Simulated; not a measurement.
# BP (F-43m): Pt_B, q = 0, part 3 of 3

How does the lattice of BP (F-43m) respond to Pt_B at charge 0, and which states lie at the filling edge? The model is a cell of 54 host atoms with 1 B taken out and 1 Pt put in.

Plane-wave PAW DFT, r2SCAN and PBEsol; relaxation and single points of a defect supercell.

So far. Step 3 (Single point): The largest moments in the atoms' spheres: Pt47 0.12, P22 0.08, P40 0.04, P4 0.02, B11 0.02, B53 0.02 μB. Step 4 (Single point, PBEsol): The largest moments in the atoms' spheres: Pt47 0.12, P22 0.07, P40 0.03, P28 0.02, P24 0.02, B11 0.02 μB.

### Step 5. One more run at this charge

Level of this step: plane-wave PAW DFT, r2SCAN; relaxation of a defect supercell at fixed charge, one choice changed; PAW set soft_1.

The first relaxation is repeated from another random start, with a change in its input.

File q0_M1.try0/input.yaml:

```yaml
crystal:
  lattice:
    - [0.0, 6.80455623, 6.80455623]
    - [6.80455623, 0.0, 6.80455623]
    - [6.80455623, 6.80455623, 0.0]
  atoms:
    - { symbol: B, position: [0.0, 0.0, 0.0] }
    - { symbol: P, position: [0.25, 0.25, 0.25] }
[... 19 atom lines left out ...]
    - { symbol: P, position: [0.58333333, 0.25, 0.58333333] }
[... 1 atom line left out ...]
    - { symbol: P, position: [0.58333333, 0.25, 0.91666667] }
[... 3 atom lines left out ...]
    - { symbol: P, position: [0.58333333, 0.58333333, 0.58333333] }
    - { symbol: B, position: [0.33333333, 0.33333333, 0.66666667] }
[... 5 atom lines left out ...]
    - { symbol: B, position: [0.33333333, 0.66666667, 0.66666667] }
[... 1 atom line left out ...]
    - { symbol: B, position: [0.66666667, 0.0, 0.0] }
[... 2 atom lines left out ...]
    - { symbol: P, position: [0.91666667, 0.25, 0.58333333] }
    - { symbol: B, position: [0.66666667, 0.0, 0.66666667] }
[... 3 atom lines left out ...]
    - { symbol: B, position: [0.66666667, 0.33333333, 0.33333333] }
[... 1 atom line left out ...]
    - { symbol: Pt, position: [0.66666667, 0.33333333, 0.66666667] }
[... 3 atom lines left out ...]
    - { symbol: B, position: [0.66666667, 0.66666667, 0.33333333] }
[... 1 atom line left out ...]
    - { symbol: B, position: [0.66666667, 0.66666667, 0.66666667] }
    - { symbol: P, position: [0.91666667, 0.91666667, 0.91666667] }
  host:
    repeats: [3, 3, 3]
    atoms:
      - { symbol: B, position: [0.0, 0.0, 0.0] }
      - { symbol: P, position: [0.75, 0.75, 0.75] }
basis:
  ecutwfc: 500
  xc_grid: 2
hamiltonian:
  xc: r2scan
  pseudopotentials: { kind: paw, paw: { folder: soft_1 } }
kpoints:
  mp_grid: { grid: [2, 2, 2], shift: [0.5, 0.5, 0.5] }
magnetization:
  spin_polarized: true
  initial_magnetization: 1
  spin_locking: { lock_magnetization: hard }
scf:
  occupations: { method: fixed }
  max_iter: 80
output:
  forces: true
  charged_corrections:
    epsilon: 9.31
    static_epsilon: 9.42
    defect_position: [0.666667, 0.333333, 0.666667]
relax:
  f_tol: 0.02
  max_steps: 40
  random_displacement: { amplitude: 0.2, seed: 3185 }
```

Command:

```sh
$ dft run input.yaml --threads 4 --pin off --max-ram 7536MiB --backend cpu --events-out ev --progress --plain --runs-dir out
```

Numbers of over 12 decimals in the logs are rounded to 6 here.

What it wrote:

```text
[...]
Crystal: 54 atoms, lattice volume = 630.129 Å³
Basis set: ecut = 500 eV, 16049 PW (Γ), exchange–correlation on 144×144×144 points (8 copies of the dense FFT grid, shifted against one another)
Bands: 170, of which v1, the nominal top of the filled ones, is band 116 counted from 1 (115 counted from 0)
Symmetry: 1 space group operations
k-points: 4 of 8 (time reversal used)
[...]
Starting moments: Σ|m| = 1 μB on 54 of 54 sites
[...]
SCF iter   1: F=—  HF=-37116.340931 eV  |F-HF|=—  |Δ(HF+E_count)|=         —  Δρ=4.69e-2 (↑4.64e-2 ↓4.69e-2)  dr2=6.46e1  dr2_τ=1.69e0  dr2_m=7.27e-3  M=1.000 μB ∫|m|=1.000 μB  β_m=1.20  ethr=3.10e-3  ⟨swp⟩=6.5  Hψ=5137  notcnv=0  defer=414
[...]
SCF iter  11: F=-37103.366429 eV  HF=-37103.366430 eV  |F-HF|=6.03e-7  |Δ(HF+E_count)|=   1.49e-6  Δρ=9.67e-6 (↑9.46e-6 ↓9.67e-6)  dr2=1.84e-6  dr2_τ=3.44e-8  dr2_m=1.42e-8  M=1.000 μB ∫|m|=1.051 μB  ethr=3.50e-9  ⟨swp⟩=4.0  Hψ=3384  notcnv=0
SCF 1 converged in 11 iterations: F = -37103.366429 eV  dr2 = 1.84e-6
[...]
relax step   1: F+E_penalty+E_count = -37103.36642942 eV  Δ(F+E_penalty+E_count) = +0.000e0 eV  max|allowed force component| = 9.836e0 eV/Å  Δτ_max = 0.0000 Å  (11 SCF iters, dr2 threshold 1.00e-5 eV, accepted)
[...]
relax step   2: F+E_penalty+E_count = -37120.41447837 eV  Δ(F+E_penalty+E_count) = -1.705e1 eV  max|allowed force component| = 5.342e0 eV/Å  Δτ_max = 0.1948 Å  (11 SCF iters, dr2 threshold 1.00e-4 eV, accepted)
[...]
relax step   5: F+E_penalty+E_count = -37128.73380029 eV  Δ(F+E_penalty+E_count) = -1.768e-2 eV  max|allowed force component| = 9.045e-2 eV/Å  Δτ_max = 0.0196 Å  (8 SCF iters, dr2 threshold 2.10e-6 eV, accepted)
[...]
relax step   9: F+E_penalty+E_count = -37128.73605489 eV  Δ(F+E_penalty+E_count) = -1.722e-4 eV  max|allowed force component| = 1.798e-2 eV/Å  Δτ_max = 0.0101 Å  (10 SCF iters, accepted)
NSCF: frozen V_eff on 4 k-points
[...]
SCF 10 converged in 2 iterations: F = -37128.736055 eV  dr2 = 1.50e-9
[...]
SCF converged after 2 iterations
[...]
Magnetization: 1.0000 μB (116.0000 up, 115.0000 down)
Absolute magnetization: 1.0900 μB (∫|ρ↑−ρ↓|, with the PAW one-centre terms)
[...]
Per-site moments (μB) at R_I (Å): [(0.000535205, 0.808924), (0.000349539, 0.807024), (-0.000445733, 0.809110), [... 51 left out ...]
Free energy (F): -37128.736055 eV
[...]
Internal energy: -37128.736055 eV  (E = F + TS)
E sigma→0 (E₀):  -37128.736055 eV
Fermi energy:    10.924245 (↑ 11.042348, ↓ 10.667584) eV
[...]
--- Forces (eV/Å), atoms counted from 1 ---
  atom   1  B      0.00030199    -0.00088524     0.00156381
  atom   2  P      0.00039939     0.00018228    -0.00002974
  [... 19 atoms left out ...]
  atom  22  P     -0.00687141    -0.00680229     0.01802800
  [... 1 atom left out ...]
  atom  24  P      0.00476099     0.00301972     0.00784753
  atom  25  B      0.00348947    -0.00536661    -0.00060122
  [... 2 atoms left out ...]
  atom  28  P     -0.01157226    -0.00584590     0.00610397
  atom  29  B      0.00435752    -0.00105251    -0.00229158
  [... 5 atoms left out ...]
  atom  35  B      0.00111053     0.00253538    -0.00749918
  [... 4 atoms left out ...]
  atom  40  P     -0.00426291    -0.01287221     0.00846107
  atom  41  B      0.00031486     0.00279650    -0.00016328
  [... 3 atoms left out ...]
  atom  45  B      0.00061391     0.00123421    -0.01368282
  [... 1 atom left out ...]
  atom  47  Pt     0.00111775     0.01318372    -0.01728147
  [... 7 atoms left out ...]
  max |Σ_I F_I| component: 5.59e-3 eV/Å
--- Band table (eV; the first three rows and the last of 8) ---
[...]
[... further k-points left out ...]
--- Relaxed structure (9 steps of the walk, 9 accepted, 0 SCFs on fresh bases) ---
  F+E_penalty+E_count = -37128.73605489 eV   max|allowed force component| = 1.798e-2 eV/Å
  atoms:
    - { symbol: B, position: [-0.001189, -0.000127, 0.002070] }
    - { symbol: P, position: [0.249032, 0.249593, 0.252116] }
    [... 19 atoms left out ...]
    - { symbol: P, position: [0.570561, 0.238512, 0.574136] }
    [... 1 atom left out ...]
    - { symbol: P, position: [0.574713, 0.240541, 0.945046] }
    - { symbol: B, position: [0.330406, 0.333495, 0.003062] }
    [... 2 atoms left out ...]
    - { symbol: P, position: [0.570898, 0.617494, 0.574584] }
    - { symbol: B, position: [0.327848, 0.333389, 0.668178] }
    [... 5 atoms left out ...]
    - { symbol: B, position: [0.328207, 0.670264, 0.668500] }
    [... 4 atoms left out ...]
    - { symbol: P, position: [0.942975, 0.240037, 0.577911] }
    - { symbol: B, position: [0.664913, -0.003450, 0.668190] }
    [... 3 atoms left out ...]
    - { symbol: B, position: [0.664961, 0.333441, 0.331055] }
    [... 1 atom left out ...]
    - { symbol: Pt, position: [0.662540, 0.337529, 0.664375] }
    [... 7 atoms left out ...]
```

It took 8.7 min on 4 threads of Arm Neoverse V2, shared host; peak memory 3.1 GiB; 34 min of CPU time.

The change under test: another random start. Keys that steer the run, such as step limits, occupations and the start, can differ too, as the input shows.

Relaxation path:

| step | energy less that of the first step (eV) | largest force component (eV/Å) |
| --- | --- | --- |
| 1 | 0.0000 | 9.8358 |
| 2 | -17.0480 | 5.3423 |
| 3 | -25.3420 | 0.2656 |
| 4 | -25.3497 | 0.1831 |
| 5 | -25.3674 | 0.0905 |
| 6 | -25.3687 | 0.0392 |
| 7 | -25.3693 | 0.0155 |
| 8 | -25.3695 | 0.0158 |
| 9 | -25.3696 | 0.0180 |

The atoms that moved most (Å, from the sites as typed, ahead of the random displacement, the mean shift of all atoms taken out):

| atom | dx | dy | dz | length |
| --- | --- | --- | --- | --- |
| P28 | 0.160 | -0.145 | 0.156 | 0.266 |
| P22 | -0.154 | -0.150 | -0.157 | 0.266 |
| P40 | -0.118 | 0.142 | 0.120 | 0.220 |
| P24 | 0.115 | 0.134 | -0.115 | 0.211 |
| Pt47 | 0.000 | -0.044 | 0.009 | 0.045 |
| B53 | 0.031 | -0.002 | 0.031 | 0.044 |
| B29 | -0.003 | -0.028 | -0.028 | 0.040 |
| B45 | -0.028 | -0.028 | -0.002 | 0.039 |

With the change (another random start) the relaxation ends 0.000 eV above the first, level with it.

From the caveats of place-levels on the r2SCAN run of this state at a 2×2×2 shifted mesh, each cut to its opening words:

- charge 0 (1 μB): filled levels lie above empty ones at the fixed electron count
- charge 0 (1 μB): flagged: stability check not made

The relaxation ends 470 meV an atom lower than the displaced start, with a largest force component of 0.018 eV/Å.

### Step 6. Outcome

```yaml
charge: 0
total_moment: 1.00 μB, locked in the input
energy_gained_in_the_first_finished_relaxation_of_this_state_as_set_up: 6.83 eV, from the randomly displaced start
largest_displacement_from_the_ideal_sites_r2scan: 0.27 Å
neighbours_of_pt47_r2scan: P 2.20, P 2.20, P 2.20, P 2.21, B 3.21, B 3.21, B 3.22, B 3.22, B 3.22, B 3.22, B 3.25, B 3.25, B 3.26, B 3.26 Å
move_of_pt47_off_its_site: 0.04 Å
states_at_the_filling_edge: highest filled above lowest empty
```

In words: At charge 0 the cell relaxes by 6.83 eV from its start (a figure that depends in part on that start) in its first finished relaxation; after the last one (r2SCAN) atoms stand up to 0.27 Å from the ideal sites. place-levels (r2SCAN) holds charge 0 at 1 μB, and puts (+1/0) at 0.74 eV and (0/−1) at 1.39 eV above the valence top, with a gap of 1.41 eV. The energy fell by 6.825 eV from the randomly displaced start; against the sites as typed, P22 ends farthest off, by 0.27 Å, once the mean shift is taken out. Under r2SCAN at a 2×2×2 shifted mesh, the highest filled level lies above the lowest empty one, over k-points or spin channels, which fixed occupations don't describe. With the change (another random start) the relaxation ends 0.000 eV above the first, level with it. What this leaves open: r2SCAN makes the gap too small and tends to spread out bound carriers; spin–orbit coupling, which can matter with heavy atoms, is left out.

[Logs are printed without paths, hosts, clocks, repeated set-up lines and the standing remarks that a program may print on its own settings, such as how far it seeks lower states.]

[Hosts, paths, dates, database ids (printed as entryN), source tags and the programs' standing remarks are cut or masked in the printed files.]

[A defect's name tells the site on which it was built; relaxed atoms can leave that site.]

[For some hosts the program warned that the k-mesh of the response run may be too coarse for force constants and the static dielectric constant; such warnings are not shown here.]
